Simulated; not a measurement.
## InP: B_T against temperature, fitted and tested on a withheld row

The database entry behind the starting cell differs from later determinations by our own check (0.1 to 0.3 % short, probably kX units), so it need not match the best structure at ambient conditions.

System: InP, 1 In and 1 P in the cell, space group F-43m. Cell as run: a = 4.167, b = 4.167, c = 4.167 Å, angles 60.0, 60.0, 60.0°, 2 atoms. From the study “InP (F-43m): thermal expansion from first principles”.

Method: DFT PBE+D3(BJ), scalar-relativistic, plane waves, PAW. Settings shared by all rows: cutoff 487.2 eV, 8×8×8 k-mesh, fixed occupations, 4×4×4 q-mesh. The program's warnings: phonon interpolation lacks quadrupole term and thermal expansion settings.

Quasi-harmonic; a, b, c are the run's own cell vectors.

The table, with one value held back:

```csv
temperature (K),B_T (GPa)
0,64.26
50,64.17
100,63.91
150,63.54
200,63.12
250,62.67
298.15,62.23
300,62.22
350,61.75
400,61.29
450,60.83
500,60.36
550,?
600,59.43
650,58.96
700,58.50
750,58.03
800,57.57
```

**Question.** Choose a law, fit it, and give the withheld B_T (temperature = 550 K).

**Law.** Once most modes are excited, both the growth of the volume and the vibrations' own part of the curvature go almost in proportion to T, so B_T is close to a straight line. Only rows from 300 K up are used. In symbols, B_T = c0 + c1 τ, τ = T/100 K, with B_T in GPa.

**Fit.** Least squares on 10 rows: the means are 5.5 for τ and 59.894 for the value; the sums about the means are Sxx = 27.5 and Sxy = -25.585. So c1 = Sxy/Sxx = -0.93036 and c0 = 59.894 − c1 × 5.5 = 65.011.

```csv
temperature (K),τ,computed,fit,computed − fit
300,3,62.22,62.220,0.000
350,3.5,61.75,61.755,-0.005
400,4,61.29,61.290,0.000
450,4.5,60.83,60.824,0.006
500,5,60.36,60.359,0.001
600,6,59.43,59.429,0.001
650,6.5,58.96,58.964,-0.004
700,7,58.50,58.498,0.002
750,7.5,58.03,58.033,-0.003
800,8,57.57,57.568,0.002
```

The modulus falls by 0.93 GPa for each 100 K, 1.5 % of its value at 300 K.

**Prediction.** At temperature = 550 K, τ = 5.5, so the law predicts 59.894 GPa. The computed value is 59.89 GPa, within one unit of its last digit of the prediction. The row lies between fitted rows, so this is an interpolation. The miss is of the size of the rounding of the printed values.

Measured cost: 10 min on 4 threads of Arm Neoverse V1, shared host (DFPT phonons and thermal expansion, PBE+D3(BJ), InP, 2 atoms, k-mesh 8×8×8, cutoff 487.2 eV, q-mesh 4×4×4).

[Logs are printed without paths, hosts, clocks, repeated set-up lines and the standing remarks that a program may print on its own settings, such as how far it seeks lower states.]

[Hosts, paths, dates, database ids (printed as entryN), source tags and the programs' standing remarks are cut or masked in the printed files.]

[A step with changed settings may run another functional than the one named; its input shows which.]

[Pressures of single members of a volume series are the stress at the run's cutoff; with an incomplete basis they can lie off −dE/dV of the same runs, and they are not shown converged.]
